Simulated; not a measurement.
# How well the gap of Si3N4 (Fd-3m) can be computed, part 3 of 4

The study climbs from cheap functionals to G0W0 on Si3N4 (Fd-3m) and then asks what each convergence step is worth.

Density functionals, hybrids, G0W0, plane waves, PAW. Known limits of the many-body steps: not at the basis limit; coarse k mesh.

So far. Step 11 (G0W0, 4×4×4 mesh, 300 empty bands, screening to 108 eV …): Against the run with 4×4×4 mesh, 106 empty bands, screening to 54 eV, PAW set soft_1 files, the gap moves by +0.23 eV.

In doubt: masses and optical values from hybrid runs of this build are listed as unsure (step 14), which bears on the screening that GW takes from such a start.

## (12) G0W0, 4×4×4 mesh, 647 empty bands, screening to 180 eV, PAW set soft_1 files

Level of this step: G0W0 on PBE, plane waves, PAW; PAW set soft_1.

File input.yaml:

```yaml
crystal:
  lattice:
    - [0.0, 3.893718, 3.893718]
    - [3.893718, 0.0, 3.893718]
    - [3.893718, 3.893718, 0.0]
  atoms:
    - { symbol: Si, position: [0.125, 0.125, 0.625] }
    - { symbol: Si, position: [0.125, 0.625, 0.125] }
    - { symbol: Si, position: [0.625, 0.125, 0.125] }
    - { symbol: Si, position: [0.125, 0.125, 0.125] }
    - { symbol: Si, position: [0.75, 0.75, 0.75] }
    - { symbol: Si, position: [0.5, 0.5, 0.5] }
    - { symbol: "N", position: [0.367563, 0.367563, 0.367563] }
    - { symbol: "N", position: [0.352689, 0.882437, 0.882437] }
    - { symbol: "N", position: [0.882437, 0.882437, 0.352689] }
    - { symbol: "N", position: [0.882437, 0.352689, 0.882437] }
    - { symbol: "N", position: [0.367563, 0.367563, 0.897311] }
    - { symbol: "N", position: [0.367563, 0.897311, 0.367563] }
    - { symbol: "N", position: [0.882437, 0.882437, 0.882437] }
    - { symbol: "N", position: [0.897311, 0.367563, 0.367563] }
kpoints:
  mp_grid: { grid: [4, 4, 4] }
hamiltonian:
  xc: pbe
  pseudopotentials: { kind: paw, paw: { folder: soft_1 } }
scf:
  occupations: { method: fixed }
gw:
  n_empty_bands: 647
  ecut_chi: 180.0
  qp_bands: [v4, c4]
  qp_kpoints: band_edges
  screening: { model: contour_deformation }
```

The run is started by

```bash
$ dft run input.yaml --threads 3 --pin off --max-ram 92160MiB --backend cuda --events-out ev --progress --plain --runs-dir out --devices 1 --max-vram 13GiB
```

Numbers of over 12 decimals in the logs are rounded to 6 here.

The log of the run:

```text
GPUs: using 1 of 1 available (devices: 1).
[...]
GPU FFT provider: cuFFT
GPU libraries: cuBLAS 13.8.2, cuFFT 12.4.0, cuSOLVER 12.3.4
Crystal: 14 atoms, lattice volume = 118.066 Å³
Basis set: ecut = 420 eV, 2277 PW (Γ)
Bands: 46, of which v1, the nominal top of the filled ones, is band 32 counted from 1 (31 counted from 0)
Symmetry: 48 space group operations
[...]
k-points: 8 of 64
[...]
GPU buffer pool allocated for 64000 grid points (all kernels)
[...]
SCF iter   1: F=—  HF=-6908.274158 eV  |F-HF|=—  |Δ(HF+E_count)|=         —  Δρ=1.51e-1  dr2=2.78e1  ethr=3.10e-3  ⟨swp⟩=4.9  Hψ=1485  notcnv=0  defer=80
[...]
SCF iter   8: F=-6899.805714 eV  HF=-6899.805714 eV  |F-HF|=4.77e-9  |Δ(HF+E_count)|=   1.06e-7  Δρ=2.44e-6  dr2=5.43e-9  ethr=1.56e-10  ⟨swp⟩=17.8  Hψ=2292  notcnv=0
SCF 1 converged in 8 iterations: F = -6899.805714 eV  dr2 = 5.43e-9
[...]
G₀W₀ screening: q 1/8
[... further progress lines ...]
[...]
SCF converged after 8 iterations
Free energy (F): -6899.805714 eV
[...]
Internal energy: -6899.805714 eV  (E = F + TS)
E sigma→0 (E₀):  -6899.805714 eV
Fermi energy:    10.947073 eV
[...]
--- Band table (eV; the first three rows and the last of 8) ---
  k-point 0: bands = [... 28 lower, 10.8189, 10.9322, 10.9322, 10.9322, 14.3152, 14.3152, 14.3152, 15.8536, ... 10 higher]
  k-point 1: bands = [... 28 lower, 10.4851, 10.5319, 10.8349, 10.8349, 15.0582, 15.3144, 15.3144, 16.9390, ... 10 higher]
  k-point 2: bands = [... 28 lower, 10.4996, 10.4996, 10.6415, 10.6415, 15.8954, 16.7362, 16.7362, 17.2068, ... 10 higher]
  k-point 7: bands = [... 28 lower, 9.9265, 9.9265, 10.2449, 10.2449, 17.6152, 17.6152, 18.1258, 18.1258, ... 10 higher]
[...]
0    29     10.8189   -22.1159     3.0213   -18.2107  0.7972     9.9298     9.9351  root
     0    30     10.9322   -22.4872     2.9209   -18.6969  0.7993    10.0578    10.0627  root
     0    31     10.9322   -22.4872     2.9209   -18.6969  0.7993    10.0578    10.0627  root
     0    32     10.9322   -22.4872     2.9209   -18.6969  0.7993    10.0578    10.0627  root
     0    33     14.3152    -8.5822    -4.2844   -13.3914  0.8355    14.8414    14.8400  root
     0    34     14.3152    -8.5822    -4.2844   -13.3914  0.8355    14.8414    14.8400  root
     0    35     14.3152    -8.5822    -4.2844   -13.3914  0.8355    14.8414    14.8400  root
     0    36     15.8536    -9.3955    -4.7092   -14.8812  0.8294    16.6334    16.6301  root
     1    29     10.4851   -22.0754     3.0516   -18.1120  0.7970     9.5676     9.5734  root
     1    30     10.5319   -21.9588     3.0697   -17.9752  0.7966     9.6122     9.6180  root
     1    31     10.8349   -22.3317     2.9461   -18.5098  0.7987     9.9542     9.9592  root
     1    32     10.8349   -22.3317     2.9461   -18.5098  0.7987     9.9542     9.9592  root
     1    33     15.0582    -8.5747    -4.4463   -13.6029  0.8332    15.6418    15.6400  root
     1    34     15.3144    -8.5775    -4.4414   -13.5909  0.8318    15.8881    15.8864  root
     1    35     15.3144    -8.5775    -4.4414   -13.5909  0.8318    15.8881    15.8864  root
     1    36     16.9390    -9.5978    -4.8907   -15.3132  0.8219    17.7679    17.7636  root
     2    29     10.4996   -22.3403     3.0153   -18.4136  0.7982     9.5827     9.5883  root
     2    30     10.4996   -22.3403     3.0153   -18.4136  0.7982     9.5827     9.5883  root
     2    31     10.6415   -22.0303     2.9996   -18.1417  0.7974     9.7471     9.7525  root
     2    32     10.6415   -22.0303     2.9996   -18.1417  0.7974     9.7471     9.7525  root
     2    33     15.8954    -8.2818    -4.6672   -13.5879  0.8301    16.5367    16.5343  root
     2    34     16.7362    -7.3303    -4.8098   -12.7037  0.8273    17.3018    17.2998  root
     2    35     16.7362    -7.3303    -4.8098   -12.7037  0.8273    17.3018    17.2998  root
     2    36     17.2068    -9.3945    -4.9176   -15.1213  0.8263    18.0200    18.0159  root
[...]
7    29      9.9265   -22.0394     3.1348   -17.9401  0.7959     8.9552     8.9620  root
     7    30      9.9265   -22.0394     3.1348   -17.9401  0.7959     8.9552     8.9620  root
     7    31     10.2449   -21.7417     3.0528   -17.7602  0.7968     9.3102     9.3162  root
     7    32     10.2449   -21.7417     3.0528   -17.7602  0.7968     9.3102     9.3162  root
     7    33     17.6152    -8.1010    -4.9047   -13.6646  0.8187    18.2772    18.2740  root
     7    34     17.6152    -8.1010    -4.9047   -13.6646  0.8187    18.2772    18.2740  root
     7    35     18.1258    -8.3659    -5.1083   -14.2302  0.8149    18.8861    18.8817  root
     7    36     18.1258    -8.3659    -5.1083   -14.2302  0.8149    18.8861    18.8817  root
```

Wall time 31 s (1 × NVIDIA H100 80GB HBM3 (shared by 6 runs) with 3 threads of AMD EPYC 7R13 (Zen 3), shared host); peak memory 1.9 GiB; 48 s of CPU time.

This step gave:

| Quantity | Value |
| --- | --- |
| bands summed | 679 |
| RPA ε∞ on this mesh (eigenvalues) | 5.070, 5.070, 5.070 |
| plane waves in the screening matrix | 645 |
| q-points in the mesh | 64 |
| G0W0 gap on the mesh | 4.752 eV |
| k of the valence top | 0, 0.25, -0.25 |
| k of the conduction bottom | 0, 0, 0 |
| starting gap on the mesh | 3.368 eV |
| Z at the valence top | 0.7987 |
| Z at the conduction bottom | 0.8355 |
| least direct G0W0 gap on the computed points | 4.777 eV |

Against the run with 4×4×4 mesh, 300 empty bands, screening to 108 eV, PAW set soft_1 files, the gap moves by +0.19 eV.

Limits: finite bands, cutoff and mesh. v1 is the top filled band, c1 the lowest empty one. Levels before and after the correction, in eV, zero at the valence-band top of each column:

```csv
,conduction bottom,valence top
Kohn-Sham,3.37,0.00
G0W0,4.75,0.00
```

```csv
,level,occupation,energy (eV)
Kohn-Sham,Γ v3-v1,2,-0.015
Kohn-Sham,Γ c1-c3,0,3.368
Kohn-Sham,(0 0.25 -0.25) v3,2,-0.934
Kohn-Sham,(0 0.25 -0.25) v2,2,-0.844
Kohn-Sham,(0 0.25 -0.25) v1,2,0.000
Kohn-Sham,(0 0.25 -0.25) c1,0,5.083
Kohn-Sham,(0 0.25 -0.25) c2,0,5.592
Kohn-Sham,(0 0.25 -0.25) c3,0,5.873
G0W0,Γ v3-v1,2,-0.025
G0W0,Γ c1-c3,0,4.752
G0W0,(0 0.25 -0.25) v3,2,-1.038
G0W0,(0 0.25 -0.25) v2,2,-0.932
G0W0,(0 0.25 -0.25) v1,2,0.000
G0W0,(0 0.25 -0.25) c1,0,6.551
G0W0,(0 0.25 -0.25) c2,0,7.121
G0W0,(0 0.25 -0.25) c3,0,7.373
```

How the two edges are built up, in eV (the quasiparticle level is the starting level plus Σx plus Σc less Vxc):

```csv
run,edge,start,Σx,Σc,Vxc,Z,QP
138 bands,valence top,10.95,-22.35,3.83,-18.56,0.81,10.98
138 bands,conduction bottom,14.32,-8.58,-3.81,-13.39,0.84,15.31
332 bands,valence top,10.95,-22.35,3.27,-18.56,0.80,10.42
332 bands,conduction bottom,14.32,-8.58,-4.14,-13.39,0.84,14.98
679 bands,valence top,10.95,-22.35,2.93,-18.56,0.80,10.09
679 bands,conduction bottom,14.32,-8.58,-4.28,-13.39,0.84,14.84
```

## (13) G0W0@PBE, 2×2×2 mesh, 300 empty bands, screening to 108 eV, PAW set soft_1 files

A second mesh at equal bands and cutoff isolates the sampling error. Bands and cutoff differ from the step before, so it is read against an earlier run that matches them.

Edit input.yaml of step 12 so:

```diff
@@ -21,3 +21,3 @@
 kpoints:
-  mp_grid: { grid: [4, 4, 4] }
+  mp_grid: { grid: [2, 2, 2] }
 hamiltonian:
@@ -28,4 +28,4 @@
 gw:
-  n_empty_bands: 647
-  ecut_chi: 180.0
+  n_empty_bands: 300
+  ecut_chi: 108
   qp_bands: [v4, c4]
```

The log of the run:

```text
GPUs: using 1 of 1 available (devices: 1).
[...]
GPU FFT provider: cuFFT
GPU libraries: cuBLAS 13.8.2, cuFFT 12.4.0, cuSOLVER 12.3.4
Crystal: 14 atoms, lattice volume = 118.066 Å³
Basis set: ecut = 420 eV, 2277 PW (Γ)
Bands: 46, of which v1, the nominal top of the filled ones, is band 32 counted from 1 (31 counted from 0)
Symmetry: 48 space group operations
[...]
k-points: 3 of 8
[...]
0    36     15.8665    -9.1754    -4.7598   -14.8524  0.8267    16.7889    16.7838  root
[...]
2    33     17.6042    -7.9161    -5.0374   -13.7898  0.8189    18.4459    18.4405  root
     2    34     17.6042    -7.9161    -5.0374   -13.7898  0.8189    18.4459    18.4405  root
     2    35     17.9414    -8.9824    -4.7552   -14.6343  0.8139    18.8444    18.8380  root
     2    36     17.9414    -8.9824    -4.7552   -14.6343  0.8139    18.8444    18.8380  root
[key lines of the parts left out:]
SCF converged after 8 iterations
Free energy (F): -6899.110438 eV
Fermi energy:    10.987221 eV
```

The job ended after 5.7 s (1 × NVIDIA H100 80GB HBM3 (shared by 6 runs) with 3 threads; peak memory 1.1 GiB).

This step gave:

| Item | Value |
| --- | --- |
| bands summed | 332 |
| RPA ε∞ on this mesh (eigenvalues) | 6.217, 6.217, 6.217 |
| plane waves in the screening matrix | 307 |
| G0W0 gap on the mesh | 4.482 eV |
| k of the valence top | 0, 0, 0 |
| k of the conduction bottom | 0, 0, 0 |
| starting gap on the mesh | 3.333 eV |
| least direct G0W0 gap on the computed points | 4.482 eV |

Against the run with 4×4×4 mesh, 300 empty bands, screening to 108 eV, PAW set soft_1 files, the gap moves by −0.08 eV, while the start moved by −0.04 eV. A band edge is found at another k point on this mesh.

## (14) G0W0@HSE06, 4×4×4 mesh, 647 empty bands, screening to 180 eV, PAW set soft_1 files

One-shot GW remembers its start. Another functional's orbitals and levels show by how much. Bands and cutoff differ from the step before, so it is read against an earlier run that matches them.

This step: G0W0 on HSE06, plane waves, PAW; PAW set soft_1.

Edit input.yaml of step 13 so:

```diff
@@ -21,5 +21,5 @@
 kpoints:
-  mp_grid: { grid: [2, 2, 2] }
+  mp_grid: { grid: [4, 4, 4] }
 hamiltonian:
-  xc: pbe
+  xc: hse06
   pseudopotentials: { kind: paw, paw: { folder: soft_1 } }
@@ -28,4 +28,4 @@
 gw:
-  n_empty_bands: 300
-  ecut_chi: 108
+  n_empty_bands: 647
+  ecut_chi: 180.0
   qp_bands: [v4, c4]
```

The log of the run:

```text
GPUs: using 1 of 1 available (devices: 1).
[...]
GPU FFT provider: cuFFT
GPU libraries: cuBLAS 13.8.2, cuFFT 12.4.0, cuSOLVER 12.3.4
Crystal: 14 atoms, lattice volume = 118.066 Å³
Basis set: ecut = 420 eV, 2277 PW (Γ)
Bands: 46, of which v1, the nominal top of the filled ones, is band 32 counted from 1 (31 counted from 0)
Symmetry: 48 space group operations
[...]
k-points: 8 of 64
[...]
0    35     14.7361    -8.3084    -4.1453   -12.7770  0.8549    15.0598    15.0593  root
     0    36     16.4218    -8.9979    -4.5001   -13.9569  0.8502    16.8817    16.8808  root
[...]
7    33     18.2042    -7.7560    -4.6677   -12.7562  0.8408    18.5373    18.5367  root
     7    34     18.2042    -7.7560    -4.6677   -12.7562  0.8408    18.5373    18.5367  root
     7    35     18.7918    -8.0165    -4.8264   -13.2151  0.8380    19.1647    19.1639  root
     7    36     18.7918    -8.0165    -4.8264   -13.2151  0.8380    19.1647    19.1639  root
[key lines of the parts left out:]
Free energy (F): -6903.082877 eV
Fermi energy:    10.058757 eV
```

Wall time 64 s (1 × NVIDIA H100 80GB HBM3 (shared by 6 runs) with 3 threads); peak memory 2.3 GiB.

This step gave:

* bands summed: 679
* RPA ε∞ on this mesh (eigenvalues): 4.280, 4.280, 4.280
* plane waves in the screening matrix: 645
* G0W0 gap on the mesh: 5.297 eV
* k of the valence top: 0, 0.25, -0.25
* k of the conduction bottom: 0, 0, 0
* starting gap on the mesh: 4.677 eV
* least direct G0W0 gap on the computed points: 5.320 eV

Against the run with 4×4×4 mesh, 647 empty bands, screening to 180 eV, PAW set soft_1 files on PBE, the gap moves by +0.54 eV, while the start moved by +1.31 eV.

## (15) G0W0@PBE, 4×4×4 mesh, 647 empty bands, screening to 180 eV, plasmon pole, PAW set soft_1 files

A plasmon pole stands in for the full frequency dependence of the screening; this run shows what that costs in accuracy.

This step: G0W0 on PBE, plane waves, PAW; PAW set soft_1.

Edit input.yaml of step 14 so:

```diff
@@ -23,3 +23,3 @@
 hamiltonian:
-  xc: hse06
+  xc: pbe
   pseudopotentials: { kind: paw, paw: { folder: soft_1 } }
@@ -32,2 +32,2 @@
   qp_kpoints: band_edges
-  screening: { model: contour_deformation }
+  screening: { model: godby_needs }
```

The log of the run:

```text
GPUs: using 1 of 1 available (devices: 1).
[...]
GPU FFT provider: cuFFT
GPU libraries: cuBLAS 13.8.2, cuFFT 12.4.0, cuSOLVER 12.3.4
Crystal: 14 atoms, lattice volume = 118.066 Å³
Basis set: ecut = 420 eV, 2277 PW (Γ)
Bands: 46, of which v1, the nominal top of the filled ones, is band 32 counted from 1 (31 counted from 0)
Symmetry: 48 space group operations
[...]
k-points: 8 of 64
[...]
0    36     15.8536    -9.3955    -4.6654   -14.8812  0.8339    16.6765    16.6739  root
[...]
7    33     17.6152    -8.1010    -4.8440   -13.6646  0.8280    18.3377    18.3348  root
     7    34     17.6152    -8.1010    -4.8440   -13.6646  0.8280    18.3377    18.3348  root
     7    35     18.1258    -8.3659    -5.0420   -14.2302  0.8259    18.9528    18.9480  root
     7    36     18.1258    -8.3659    -5.0420   -14.2302  0.8259    18.9528    18.9480  root
[key lines of the parts left out:]
SCF converged after 8 iterations
Free energy (F): -6899.805714 eV
Fermi energy:    10.947073 eV
```

The job ended after 40 s (1 × NVIDIA H100 80GB HBM3 (shared by 6 runs) with 3 threads; peak memory 4.3 GiB).

This step gave:

```
bands summed                                 : 679
plasmon-pole fit frequency                   : 27.34 eV
RPA ε∞ on this mesh (eigenvalues)            : 5.070, 5.070, 5.070
plane waves in the screening matrix          : 645
G0W0 gap on the mesh                         : 4.687 eV
k of the valence top                         : 0, 0.25, -0.25
k of the conduction bottom                   : 0, 0, 0
starting gap on the mesh                     : 3.368 eV
least direct G0W0 gap on the computed points : 4.712 eV
```

Against the run with 4×4×4 mesh, 647 empty bands, screening to 180 eV, PAW set soft_1 files, the gap moves by −0.07 eV.

(Continued in part 4 of 4.)

[Paths, hosts, dates, memory and timing lines, banners, echoed tables and standing remarks are left out of the program output.]

[Logs are printed without paths, hosts, clocks, repeated set-up lines and the standing remarks that a program may print on its own settings, such as how far it seeks lower states.]

[Runs of the session that timed out or met a known fault of the program may be left out.]

[Cells called generated may have been cut or substituted from an entry of the Crystallography Open Database or the Materials Project.]

[Hosts, paths, dates, database ids (printed as entryN), source tags and the programs' standing remarks are cut or masked in the printed files.]
